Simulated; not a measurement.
# SiO2 (P3_221): O_i (8-fold void), q = +1

How does the lattice of SiO2 (P3_221) respond to O_i (8-fold void) at charge +1, and which states lie at the filling edge? The model is a cell of 72 host atoms with 1 O put in.

Main program and level: unnamed code; plane-wave PAW DFT, PBEsol, HSE06 and PBE0; relaxation and single points of a defect supercell at fixed charge in a uniform background.

## 1. Set-up

The cell holds 73 atoms: 24 Si and 49 O. Its edges and angles: a = 9.896 Å, b = 9.896 Å, c = 10.882 Å, α = 90.0°, β = 90.0°, γ = 120.0°. It derives from SiO2 (space group P3_221). Nearest the centre at fractional (1.000, 0.174, 0.417): O73 at 0.00 Å, O53 at 2.28 Å, O4 at 2.28 Å, O59 at 2.28 Å, O7 at 2.28 Å, O15 at 2.39 Å, O45 at 2.39 Å, Si11 at 2.48 Å. The cell carries charge +1.

As a file:

```xyz
73
Lattice="9.8965 0.0000 0.0000 -4.9482 8.5706 0.0000 0.0000 0.0000 10.8825" Properties=species:S:1:pos:R:3 pbc="T T T"
Si   -1.1635    2.0152    1.8137
Si    1.3106    2.2701    0.0000
Si    2.3270    0.0000    3.6275
O    -1.0939    3.1405    2.9817
O     0.7926    3.6624    4.7954
O     0.3013    1.7677    1.1679
O     1.3802    1.1448    4.2733
O     2.7754    2.5176    0.6458
O     3.2668    0.6229    2.4595
Si   -1.1635    2.0152    7.2550
Si    1.3106    2.2701    5.4412
Si    2.3270    0.0000    9.0687
O    -1.0939    3.1405    8.4229
O     0.7926    3.6624   10.2367
O     0.3013    1.7677    6.6092
O     1.3802    1.1448    9.7145
O     2.7754    2.5176    6.0870
O     3.2668    0.6229    7.9008
Si   -3.6376    6.3005    1.8137
Si   -1.1635    6.5554    0.0000
Si   -0.1471    4.2853    3.6275
O    -3.5680    7.4258    2.9817
O    -1.6815    7.9477    4.7954
O    -2.1728    6.0530    1.1679
O    -1.0939    5.4301    4.2733
O     0.3013    6.8029    0.6458
O     0.7926    4.9082    2.4595
Si   -3.6376    6.3005    7.2550
Si   -1.1635    6.5554    5.4412
Si   -0.1471    4.2853    9.0687
O    -3.5680    7.4258    8.4229
O    -1.6815    7.9477   10.2367
O    -2.1728    6.0530    6.6092
O    -1.0939    5.4301    9.7145
O     0.3013    6.8029    6.0870
O     0.7926    4.9082    7.9008
Si    3.7848    2.0152    1.8137
Si    6.2589    2.2701    0.0000
Si    7.2752    0.0000    3.6275
O     3.8543    3.1405    2.9817
O     5.7409    3.6624    4.7954
O     5.2495    1.7677    1.1679
O     6.3284    1.1448    4.2733
O     7.7236    2.5176    0.6458
O     8.2150    0.6229    2.4595
Si    3.7848    2.0152    7.2550
Si    6.2589    2.2701    5.4412
Si    7.2752    0.0000    9.0687
O     3.8543    3.1405    8.4229
O     5.7409    3.6624   10.2367
O     5.2495    1.7677    6.6092
O     6.3284    1.1448    9.7145
O     7.7236    2.5176    6.0870
O     8.2150    0.6229    7.9008
Si    1.3106    6.3005    1.8137
Si    3.7848    6.5554    0.0000
Si    4.8011    4.2853    3.6275
O     1.3802    7.4258    2.9817
O     3.2668    7.9477    4.7954
O     2.7754    6.0530    1.1679
O     3.8543    5.4301    4.2733
O     5.2495    6.8029    0.6458
O     5.7409    4.9082    2.4595
Si    1.3106    6.3005    7.2550
Si    3.7848    6.5554    5.4412
Si    4.8011    4.2853    9.0687
O     1.3802    7.4258    8.4229
O     3.2668    7.9477   10.2367
O     2.7754    6.0530    6.6092
O     3.8543    5.4301    9.7145
O     5.2495    6.8029    6.0870
O     5.7409    4.9082    7.9008
O     9.0367    1.4892    4.5344
```

Known beforehand: the electronic dielectric constant, (2.49, 2.49, 2.52), and the static one, (4.63, 4.63, 4.85), from a response run on this crystal (DFPT, PBEsol) at that run's own cell.

The cell's shortest repeat is 9.9 Å.

The total moment is held at 1 μB.

## 2. Geometry, PBEsol

Random displacements of about 0.05 Å break the site symmetry at the start, so that the relaxation can reach a distorted minimum if there is one. Forces are taken at one point at (¼, ¼, ¼). The cell holds 1 electron fewer than the neutral one, with a uniform background that keeps it neutral on the whole. The electron count is odd, so at least one spin is unpaired; this run locks the moment at 1 μB.

File qp1_M1.relax/input.yaml:

```yaml
crystal:
  lattice:
    - [4.94823701, 0.0, 0.0]
    - [-2.4741185, 4.28529895, 0.0]
    - [0.0, 0.0, 5.44124108]
  atoms:
    - { symbol: Si, position: [0.0, 0.470263, 0.333333] }
    - { symbol: Si, position: [0.529737, 0.529737, 0.0] }
    - { symbol: Si, position: [0.470263, 0.0, 0.666667] }
    - { symbol: O, position: [0.145358, 0.732865, 0.547981] }
    - { symbol: O, position: [0.587508, 0.854642, 0.881314] }
    - { symbol: O, position: [0.267135, 0.412492, 0.214648] }
    - { symbol: O, position: [0.412492, 0.267135, 0.785352] }
    - { symbol: O, position: [0.854642, 0.587508, 0.118686] }
    - { symbol: O, position: [0.732865, 0.145358, 0.452019] }
  supercell: [2, 2, 2]
  defects:
    - { interstitial: { symbol: O, position: [1.0, 0.173757, 0.416667] } }
total_charge: 1
basis:
  ecutwfc: 420
  xc_grid: 2
hamiltonian:
  xc: pbesol
  pseudopotentials: { kind: paw, paw: { folder: soft_1 }, xc_functional: pbe }
kpoints:
  mp_grid: { grid: [1, 1, 1], shift: [0.25, 0.25, 0.25] }
magnetization:
  spin_polarized: true
  initial_magnetization: 1
  spin_locking: { lock_magnetization: hard }
scf:
  occupations: { method: fixed }
  max_iter: 80
output:
  forces: true
  charged_corrections:
    epsilon: [2.49, 2.49, 2.52]
    static_epsilon: [4.63, 4.63, 4.85]
    defect_position: [1.0, 0.17373, 0.416667]
relax:
  f_tol: 0.02
  max_steps: 60
  random_displacement: { amplitude: 0.05, seed: 797 }
checkpoint:
  write: "../qp1_M1.relax.run"
  compress: false
  write_wavefunctions: true
  write_every: 100000
```

The run is started by

```bash
> dft run input.yaml --threads 8 --pin off --max-ram 18841MiB --backend cpu --events-out ev --progress --plain --runs-dir out
```

Numbers of over 12 decimals in the logs are rounded to 6 here.

The program printed:

```text
[... repeated set-up lines and file paths are left out, and long positions are rounded to six places ...]
Engine: dft, aarch64-unknown-linux-gnu
Pseudopotentials: kind: paw
Pseudopotential: Si, paw, valence charge 4, recommended cutoff 420 eV (normal), soft_1/Si.paw
Pseudopotential: O, paw, valence charge 6, recommended cutoff 420 eV (normal), soft_1/O.paw
Functional definition: PBEsol
  exchange = pbesol_x
  correlation = pbesol_c
Crystal: 73 atoms, lattice volume = 923.038 Å³
Basis set: ecut = 420 eV, 18049 PW (Γ), exchange–correlation on 144×144×150 points (8 copies of the dense FFT grid, shifted against one another)
Bands: 268, of which v1, the nominal top of the filled ones, is band 195 counted from 1 (194 counted from 0)
Symmetry: 1 space group operations
k-points: 1
Non-local potential: Si, projectors of the file, l = 0: 2, l = 1: 2, l = 2: 1
Non-local potential: O, projectors of the file, l = 0: 2, l = 1: 2, l = 2: 1
PAW form: soft (Blöchl's): semilocal exchange-correlation on the pseudo side does not see the compensation charge
PAW frozen core: Si, regenerated for the run's functional, and the local potential with it (the file was generated under x = pbe(κ = 0.804, μ = 0.219515), c = pbe(β = 0.066725))
PAW frozen core: O, regenerated for the run's functional, and the local potential with it (the file was generated under x = pbe(κ = 0.804, μ = 0.219515), c = pbe(β = 0.066725))
PAW one-centre angular grid: Si, 110 points (default); XC on 64 Gauss nodes
PAW one-centre angular grid: O, 110 points (default); XC on 64 Gauss nodes
Initial density: superposition of atomic densities (chi_scale 0.1, normalization cell, long waves kept (reshape's long-wave potential 0.17 eV rms))
Starting moments: Σ|m| = 1 μB on 73 of 73 sites
Initial wavefunctions: pseudopotential atomic-orbital guess
Functional: x = pbesol(κ = 0.804, μ = 0.123457), c = pbesol(β = 0.046)
SCF iter   1: F=—  HF=-42514.116312 eV  |F-HF|=—  |Δ(HF+E_count)|=         —  Δρ=7.03e-2 (↑6.56e-2 ↓7.03e-2)  dr2=1.55e2  dr2_m=1.10e0  M=1.000 μB ∫|m|=1.049 μB  β_m=0.30  ethr=3.10e-3  ⟨swp⟩=5.0  Hψ=1746  notcnv=0  defer=138
preconditioner: auto → Resta (q_TF=auto, 2.362 Å⁻¹)  ε∞=2.8  [insulator: Δε(μ)=0.164 eV  Ē_g=17.799 eV  n_scr=212 (ndim 8)  ℏωp=24.1 eV  f_vac=0.006  ε∞_Penn≈2.8]
spin=Collinear: Resta preconditioning applied to the charge; magnetization (m = ρ↑ − ρ↓) channel mixes plain (no charge-response kernel on spin).
SCF iter   2: F=—  HF=-42479.341642 eV  |F-HF|=—  |Δ(HF+E_count)|=    3.48e1  Δρ=3.18e-2 (↑3.18e-2 ↓3.04e-2)  dr2=3.13e1  dr2_m=3.91e-1  M=1.000 μB ∫|m|=1.097 μB  β_m=0.39  ethr=3.10e-3  ⟨swp⟩=3.5  Hψ=956  notcnv=0  defer=143
SCF iter   3: F=—  HF=-42473.884680 eV  |F-HF|=—  |Δ(HF+E_count)|=    5.46e0  Δρ=2.52e-2 (↑2.23e-2 ↓2.52e-2)  dr2=1.29e1  dr2_m=2.15e-1  M=1.000 μB ∫|m|=1.118 μB  β_m=0.38  ethr=3.10e-3  ⟨swp⟩=3.0  Hψ=856  notcnv=0  defer=143
SCF iter   4: F=—  HF=-42473.076142 eV  |F-HF|=—  |Δ(HF+E_count)|=   8.09e-1  Δρ=2.16e-2 (↑2.16e-2 ↓1.68e-2)  dr2=1.79e1  dr2_m=1.13e-1  M=1.000 μB ∫|m|=1.492 μB  β_m=0.48  ethr=3.10e-3  ⟨swp⟩=2.5  Hψ=853  notcnv=0  defer=143
SCF iter   5: F=—  HF=-42474.869336 eV  |F-HF|=—  |Δ(HF+E_count)|=    1.79e0  Δρ=1.86e-2 (↑1.80e-2 ↓1.86e-2)  dr2=1.01e1  dr2_m=6.95e-2  M=1.000 μB ∫|m|=1.203 μB  β_m=0.38  ethr=3.10e-3  ⟨swp⟩=3.0  Hψ=788  notcnv=0  defer=143
SCF iter   6: F=—  HF=-42473.928091 eV  |F-HF|=—  |Δ(HF+E_count)|=   9.41e-1  Δρ=1.38e-2 (↑1.38e-2 ↓1.35e-2)  dr2=6.31e0  dr2_m=4.00e-2  M=1.000 μB ∫|m|=1.231 μB  β_m=0.69  ethr=2.58e-3  ⟨swp⟩=2.0  Hψ=555  notcnv=0  defer=139
SCF iter   7: F=—  HF=-42473.106701 eV  |F-HF|=—  |Δ(HF+E_count)|=   8.21e-1  Δρ=8.39e-3 (↑8.14e-3 ↓8.39e-3)  dr2=2.87e0  dr2_m=2.07e-2  M=1.000 μB ∫|m|=1.404 μB  β_m=0.78  ethr=1.62e-3  ⟨swp⟩=2.0  Hψ=551  notcnv=0  defer=143
SCF iter   8: F=—  HF=-42472.952232 eV  |F-HF|=—  |Δ(HF+E_count)|=   1.54e-1  Δρ=1.35e-2 (↑1.35e-2 ↓1.06e-2)  dr2=2.65e0  dr2_m=2.46e-1  M=1.000 μB ∫|m|=1.625 μB  β_m=0.57  ethr=7.38e-4  ⟨swp⟩=2.0  Hψ=557  notcnv=0  defer=143
SCF iter   9: F=—  HF=-42472.878237 eV  |F-HF|=—  |Δ(HF+E_count)|=   7.40e-2  Δρ=1.13e-2 (↑1.13e-2 ↓5.26e-3)  dr2=9.63e-1  dr2_m=4.38e-1  M=1.000 μB ∫|m|=1.967 μB  β_m=0.62  ethr=6.82e-4  ⟨swp⟩=2.0  Hψ=403  notcnv=0  defer=141
SCF iter  10: F=—  HF=-42472.917773 eV  |F-HF|=—  |Δ(HF+E_count)|=   3.95e-2  Δρ=9.62e-3 (↑9.62e-3 ↓4.73e-3)  dr2=8.57e-1  dr2_m=2.83e-1  M=1.000 μB ∫|m|=2.005 μB  β_m=0.27  ethr=2.48e-4  ⟨swp⟩=2.0  Hψ=549  notcnv=0  defer=143
SCF iter  11: F=—  HF=-42473.005204 eV  |F-HF|=—  |Δ(HF+E_count)|=   8.74e-2  Δρ=1.15e-2 (↑1.15e-2 ↓2.55e-3)  dr2=1.79e0  dr2_m=3.56e-1  M=1.000 μB ∫|m|=2.847 μB  β_m=0.19  ethr=2.20e-4  ⟨swp⟩=2.0  Hψ=775  notcnv=0  defer=143
SCF iter  12: F=—  HF=-42472.973564 eV  |F-HF|=—  |Δ(HF+E_count)|=   3.16e-2  Δρ=7.82e-3 (↑7.82e-3 ↓2.17e-3)  dr2=6.96e-1  dr2_m=1.69e-1  M=1.000 μB ∫|m|=2.627 μB  β_m=0.35  ethr=2.20e-4  ⟨swp⟩=2.5  Hψ=627  notcnv=0  defer=143
SCF iter  13: F=—  HF=-42472.975205 eV  |F-HF|=—  |Δ(HF+E_count)|=   1.64e-3  Δρ=5.33e-3 (↑5.33e-3 ↓2.06e-3)  dr2=4.09e-1  dr2_m=5.74e-2  M=1.000 μB ∫|m|=2.157 μB  β_m=0.32  ethr=1.79e-4  ⟨swp⟩=2.0  Hψ=405  notcnv=0  defer=143
SCF iter  14: F=—  HF=-42472.961939 eV  |F-HF|=—  |Δ(HF+E_count)|=   1.33e-2  Δρ=2.55e-3 (↑2.55e-3 ↓1.41e-3)  dr2=7.62e-2  dr2_m=2.36e-2  M=1.000 μB ∫|m|=2.440 μB  β_m=0.32  ethr=1.05e-4  ⟨swp⟩=2.0  Hψ=723  notcnv=0  defer=143
SCF iter  15: F=—  HF=-42472.964265 eV  |F-HF|=—  |Δ(HF+E_count)|=   2.33e-3  Δρ=6.07e-3 (↑6.07e-3 ↓1.28e-3)  dr2=4.39e-1  dr2_m=9.88e-2  M=1.000 μB ∫|m|=2.706 μB  β_m=0.27  ethr=1.96e-5  ⟨swp⟩=2.5  Hψ=551  notcnv=0  defer=143  recentre
SCF iter  16: F=—  HF=-42472.963007 eV  |F-HF|=—  |Δ(HF+E_count)|=   1.26e-3  Δρ=2.09e-3 (↑2.09e-3 ↓9.56e-4)  dr2=5.38e-2  dr2_m=1.40e-2  M=1.000 μB ∫|m|=2.462 μB  β_m=0.35  ethr=1.96e-5  ⟨swp⟩=2.0  Hψ=550  notcnv=0  defer=143
SCF iter  17: F=—  HF=-42472.965439 eV  |F-HF|=—  |Δ(HF+E_count)|=   2.43e-3  Δρ=1.32e-3 (↑1.32e-3 ↓4.59e-4)  dr2=2.44e-2  dr2_m=4.82e-3  M=1.000 μB ∫|m|=2.439 μB  β_m=0.44  ethr=1.38e-5  ⟨swp⟩=2.0  Hψ=773  notcnv=0  defer=143
SCF iter  18: F=—  HF=-42472.966342 eV  |F-HF|=—  |Δ(HF+E_count)|=   9.04e-4  Δρ=8.68e-4 (↑8.68e-4 ↓4.38e-4)  dr2=8.57e-3  dr2_m=2.79e-3  M=1.000 μB ∫|m|=2.421 μB  β_m=0.72  ethr=6.26e-6  ⟨swp⟩=2.0  Hψ=772  notcnv=0  defer=143
SCF iter  19: F=—  HF=-42472.969991 eV  |F-HF|=—  |Δ(HF+E_count)|=   3.65e-3  Δρ=1.67e-3 (↑1.67e-3 ↓5.30e-4)  dr2=4.04e-2  dr2_m=6.99e-3  M=1.000 μB ∫|m|=2.356 μB  β_m=0.25  ethr=2.20e-6  ⟨swp⟩=2.5  Hψ=794  notcnv=0  defer=143  recentre
[...]
relax step  15: F+E_penalty+E_count = -42477.74266773 eV  Δ(F+E_penalty+E_count) = +6.066e-3 eV  max|allowed force component| = 1.849e-1 eV/Å  Δτ_max = 0.2000 Å  (9 SCF iters, dr2 threshold 2.06e-6 eV, rejected (line search))
relax step  16: F+E_penalty+E_count = -42477.75669427 eV  Δ(F+E_penalty+E_count) = -7.961e-3 eV  max|allowed force component| = 1.201e-1 eV/Å  Δτ_max = 0.1000 Å  (10 SCF iters, accepted)
relax step  17: F+E_penalty+E_count = -42477.75723200 eV  Δ(F+E_penalty+E_count) = -5.377e-4 eV  max|allowed force component| = 7.721e-2 eV/Å  Δτ_max = 0.0183 Å  (7 SCF iters, dr2 threshold 2.00e-6 eV, accepted)
relax step  18: F+E_penalty+E_count = -42477.75797514 eV  Δ(F+E_penalty+E_count) = -7.431e-4 eV  max|allowed force component| = 2.383e-2 eV/Å  Δτ_max = 0.0157 Å  (6 SCF iters, dr2 threshold 2.46e-6 eV, accepted)
SCF iter   1: F=—  HF=-42477.758832 eV  |F-HF|=—  |Δ(HF+E_count)|=         —  Δρ=4.24e-4 (↑4.04e-4 ↓4.24e-4)  dr2=1.15e-3  dr2_m=6.30e-4  M=1.000 μB ∫|m|=1.075 μB  β_m=0.30  ethr=2.76e-6  ⟨swp⟩=5.0  Hψ=1064  notcnv=0  defer=143
SCF iter   2: F=—  HF=-42477.758906 eV  |F-HF|=—  |Δ(HF+E_count)|=   7.40e-5  Δρ=2.88e-4 (↑2.84e-4 ↓2.88e-4)  dr2=4.66e-4  dr2_m=3.28e-4  M=1.000 μB ∫|m|=1.075 μB  β_m=0.56  ethr=2.95e-7  ⟨swp⟩=2.0  Hψ=944  notcnv=0  defer=138
SCF iter   3: F=—  HF=-42477.759118 eV  |F-HF|=—  |Δ(HF+E_count)|=   2.12e-4  Δρ=1.08e-4 (↑8.49e-5 ↓1.08e-4)  dr2=1.75e-4  dr2_m=2.16e-5  M=1.000 μB ∫|m|=1.075 μB  β_m=0.51  ethr=1.20e-7  ⟨swp⟩=2.0  Hψ=792  notcnv=0  defer=136
SCF iter   4: F=—  HF=-42477.759103 eV  |F-HF|=—  |Δ(HF+E_count)|=   1.53e-5  Δρ=2.03e-5 (↑1.62e-5 ↓2.03e-5)  dr2=3.75e-6  dr2_m=8.43e-7  M=1.000 μB ∫|m|=1.075 μB  β_m=0.72  ethr=4.51e-8  ⟨swp⟩=2.0  Hψ=792  notcnv=0  defer=136
SCF iter   5: F=—  HF=-42477.758077 eV  |F-HF|=—  |Δ(HF+E_count)|=   1.03e-3  Δρ=9.89e-6 (↑8.56e-6 ↓9.89e-6)  dr2=2.14e-6  dr2_m=7.43e-8  M=1.000 μB ∫|m|=1.075 μB  β_m=0.60  ethr=9.63e-10  ⟨swp⟩=2.0  Hψ=789  notcnv=0  defer=136
iter 6 did not close the SCF: its close was put off for a magnetic moment that had not settled (scf_convergence_deferred on its scf_iter line)
SCF iter   6: F=-42477.758077 eV  HF=-42477.758077 eV  |F-HF|=1.06e-8  |Δ(HF+E_count)|=   3.89e-7  Δρ=2.02e-6 (↑2.02e-6 ↓1.99e-6)  dr2=9.81e-8  dr2_m=9.92e-9  M=1.000 μB ∫|m|=1.075 μB  β_m=0.69  ethr=2.57e-11  ⟨swp⟩=3.0  Hψ=2055  notcnv=0
SCF iter   7: F=-42477.758077 eV  HF=-42477.758077 eV  |F-HF|=2.15e-9  |Δ(HF+E_count)|=   2.99e-8  Δρ=1.10e-6 (↑8.75e-7 ↓1.10e-6)  dr2=2.58e-8  dr2_m=1.84e-9  M=1.000 μB ∫|m|=1.075 μB  ethr=2.52e-11  ⟨swp⟩=2.0  Hψ=1624  notcnv=0
SCF 19 converged in 7 iterations: F = -42477.758077 eV  dr2 = 2.58e-8
relax step  19: F+E_penalty+E_count = -42477.75807671 eV  Δ(F+E_penalty+E_count) = -1.016e-4 eV  max|allowed force component| = 8.837e-3 eV/Å  Δτ_max = 0.0096 Å  (7 SCF iters, accepted)
NSCF: frozen V_eff on 1 k-points
the band table was solved once a step of the walk had ended and its energy, with any forces and stress, was formed, with the checks that follow a solve (2910 applications of the Hamiltonian). They found nothing against the state; [...]
SCF converged after 7 iterations
Stability checked in part: among states of this total moment the steps that led to this state did not find it unstable. No probe was made; neither looks for a lower state of another moment (fixed_total_moment; see scf.lower_state_search)
Magnetization: 1.0000 μB (195.0000 up, 194.0000 down)
Absolute magnetization: 1.0751 μB (∫|ρ↑−ρ↓|, with the PAW one-centre terms)
Spin contamination: 0.0020 ħ² per cell (⟨S²⟩ above its minimum at these occupations)
Per-site moments (μB) at R_I (Å): [(-0.000166646, 0.667035), (-9.54739179244761e-6, 0.667377), (-8.75186267681083e-6, 0.667803), [... 70 left out ...]
Free energy (F): -42477.758077 eV
Harris-Foulkes:  -42477.758077 eV  (|F-HF|=2.15e-9)
Internal energy: -42477.758077 eV  (E = F + TS)
E sigma→0 (E₀):  -42477.758077 eV
Fermi energy:    2.402057 (↑ 2.394102, ↓ 2.402057) eV
--- Per-component energies (eV) ---
  E_band       = -1744.694920
  E_kinetic    = 9439.142625
  E_local      = -23844.520390  (includes V_loc(G=0)·N_el)
  E_nonlocal   = 3109.923089
  E_hartree    = 8691.486027
  E_xc         = -4818.537463
  E_vxc        = -5608.521058  (∫ρ·V_xc dr)
  E_paw        = -19687.516348  (= ΣΔE_a)
  E_vpaw       = -2223.732315  (= ΣTr[D̂ρ^β])
  E_aug_tail   = 0.040669  (compensation charges beyond the density's cutoff)
  E_ewald      = -15370.262850
  E_core_change = 2.486565  (= ΣΔE_core)
  E_smearing   = -0.000000  (= −TS)
  E_closure    = 0.000000  (closes the sum)
  E_deformation_potential = 11.774479  (in the stress; not in F)
  Σ components = -42477.758077   (vs F -42477.758077, Δ=0.00e0)
--- Forces (eV/Å), atoms counted from 1 ---
  atom   1  Si     0.00061509     0.00106821     0.00739116
  atom   2  Si    -0.00147710    -0.00114429     0.00094111
  [... 1 atom left out ...]
  atom   4  O     -0.00063161    -0.00160685    -0.00454694
  atom   5  O     -0.00078126    -0.00068022    -0.00090725
  [... 1 atom left out ...]
  atom   7  O     -0.00000405    -0.00165863    -0.00102628
  [... 3 atoms left out ...]
  atom  11  Si    -0.00460423    -0.00218368     0.00430324
  [... 3 atoms left out ...]
  atom  15  O      0.00883633    -0.00006307    -0.00799412
  [... 23 atoms left out ...]
  atom  39  Si    -0.00636535    -0.00099295    -0.00365666
  [... 5 atoms left out ...]
  atom  45  O     -0.00031700    -0.00159457    -0.00225920
  [... 7 atoms left out ...]
  atom  53  O     -0.00200397     0.00137900     0.00365630
  [... 5 atoms left out ...]
  atom  59  O     -0.00155493    -0.00330194    -0.00195572
  [... 13 atoms left out ...]
  atom  73  O      0.00666322     0.00434383     0.00219127
  max |Σ_I F_I| component: 4.55e-5 eV/Å
--- Charged-cell corrections in eV (Makov–Payne, q = +1.000 e, ε = [4.630, 4.630, 4.850]) ---
  F (periodic)     = -42477.758077  (uncorrected; the corrections below are reported, never added to it)
  E_corr1          = +0.446651  (monopole, q²α_M/2ε̄L, of the cell on which ε is isotropic)
  F Makov-Payne    = -42477.311425  (F + E_corr1; no measured alignment; for a localised charge, not one spread in a band: unchecked)
  no potential alignment in this run, which stands beside a crystal: run the host's input off dft write-host-input, and read the two finished runs by dft place-levels (neither reads a slab, a wire or a sheet, whose cell leaves a vacuum)
--- Band table (eV) ---
  k-point 0 ↑: bands = ["-21.3279", "-16.7971", "-16.6813", "-16.5645", [... 260 left out ...] "13.9949", "14.0775", "14.1233", "14.1501"]
  k-point 0 ↓: bands = ["-20.8696", "-16.7913", "-16.6719", "-16.5598", [... 260 left out ...] "14.0005", "14.0865", "14.1293", "14.1567"]
--- Relaxed structure (19 steps of the walk, 17 accepted, 0 SCFs on fresh bases) ---
  F+E_penalty+E_count = -42477.75807671 eV   max|allowed force component| = 8.837e-3 eV/Å
  atoms:
    - { symbol: Si, position: [-0.002884, 0.236637, 0.163772] }
    - { symbol: Si, position: [0.258969, 0.261869, -0.000502] }
    [... 1 atom left out ...]
    - { symbol: O, position: [0.080047, 0.373302, 0.267585] }
    - { symbol: O, position: [0.298708, 0.426532, 0.439850] }
    [... 1 atom left out ...]
    - { symbol: O, position: [0.204471, 0.129803, 0.396221] }
    [... 3 atoms left out ...]
    - { symbol: Si, position: [0.271440, 0.265083, 0.499440] }
    [... 3 atoms left out ...]
    - { symbol: O, position: [0.149897, 0.212166, 0.616872] }
    [... 23 atoms left out ...]
    - { symbol: Si, position: [0.727356, -0.004728, 0.332870] }
    [... 5 atoms left out ...]
    - { symbol: O, position: [0.859394, 0.081054, 0.228033] }
    [... 7 atoms left out ...]
    - { symbol: O, position: [0.920350, 0.263929, 0.548177] }
    [... 5 atoms left out ...]
    - { symbol: O, position: [0.789051, 0.923005, 0.438394] }
    [... 13 atoms left out ...]
    - { symbol: O, position: [-0.027303, 0.226399, 0.444243] }
```

It took 4.4 min on 8 threads of Arm Neoverse V2, shared host; peak memory 2.7 GiB.

Step by step:

| step | energy less that of the first step (eV) | largest force component (eV/Å) |
| --- | --- | --- |
| 1 | 0.0000 | 3.5192 |
| 2 | -1.8040 | 2.2888 |
| 3 | -3.1936 | 0.4052 |
| 4 | -3.2710 | 0.2701 |
| 5 | -3.2783 | 0.2260 |
| 6 | -3.3156 | 0.3799 |
| 7 | -3.5015 | 1.2388 |
| 8 | -4.0663 | 1.4280 |
| 9 | -4.4831 | 0.7669 |
| 10 | -4.6416 | 1.5810 |
| 11 | -4.3846 | 1.8115 |
| 12 | -4.7591 | 0.3015 |
| 13 | -4.7634 | 0.3281 |
| 14 | -4.7737 | 0.1220 |
| 15 | -4.7676 | 0.1849 |
| 16 | -4.7817 | 0.1201 |
| 17 | -4.7822 | 0.0772 |
| 18 | -4.7829 | 0.0238 |
| 19 | -4.7830 | 0.0088 |

Relaxation steps 11, 15 were tried and not accepted.

The atoms that moved most (Å, from the sites as typed, ahead of the random displacement, the mean shift of all atoms taken out):

| atom | dx | dy | dz | length |
| --- | --- | --- | --- | --- |
| O73 | -0.530 | 0.451 | 0.298 | 0.757 |
| O53 | 0.079 | -0.256 | -0.124 | 0.295 |
| O43 | -0.204 | -0.197 | 0.064 | 0.291 |
| Si10 | 0.176 | -0.064 | 0.153 | 0.242 |
| Si47 | -0.180 | -0.117 | -0.064 | 0.224 |
| O15 | 0.133 | 0.050 | 0.102 | 0.174 |
| O51 | 0.060 | 0.072 | 0.129 | 0.160 |
| O45 | -0.111 | 0.071 | 0.020 | 0.133 |

The largest force component ends at 0.0088 eV/Å, within the tolerance of 0.02 eV/Å. The energy fell by 4.78 eV, counted from the randomly displaced start.

Neighbours of O73 at the end:

| atom | distance (Å) |
| --- | --- |
| O53 | 1.370 |
| O4 | 2.322 |
| Si47 | 2.497 |
| Si10 | 2.607 |
| O59 | 2.620 |
| O15 | 2.621 |
| O43 | 2.628 |
| Si39 | 2.654 |
| O45 | 2.693 |

Among the atoms that came to bonding distance: O53–O73 1.37 Å (from 2.28).

(Continued in part 2 of 3.)

[Logs are printed without paths, hosts, clocks, repeated set-up lines and the standing remarks that a program may print on its own settings, such as how far it seeks lower states.]

[Hosts, paths, dates, database ids (printed as entryN), source tags and the programs' standing remarks are cut or masked in the printed files.]

[A defect's name tells the site on which it was built; relaxed atoms can leave that site.]

[For some hosts the program warned that the k-mesh of the response run may be too coarse for force constants and the static dielectric constant; such warnings are not shown here.]
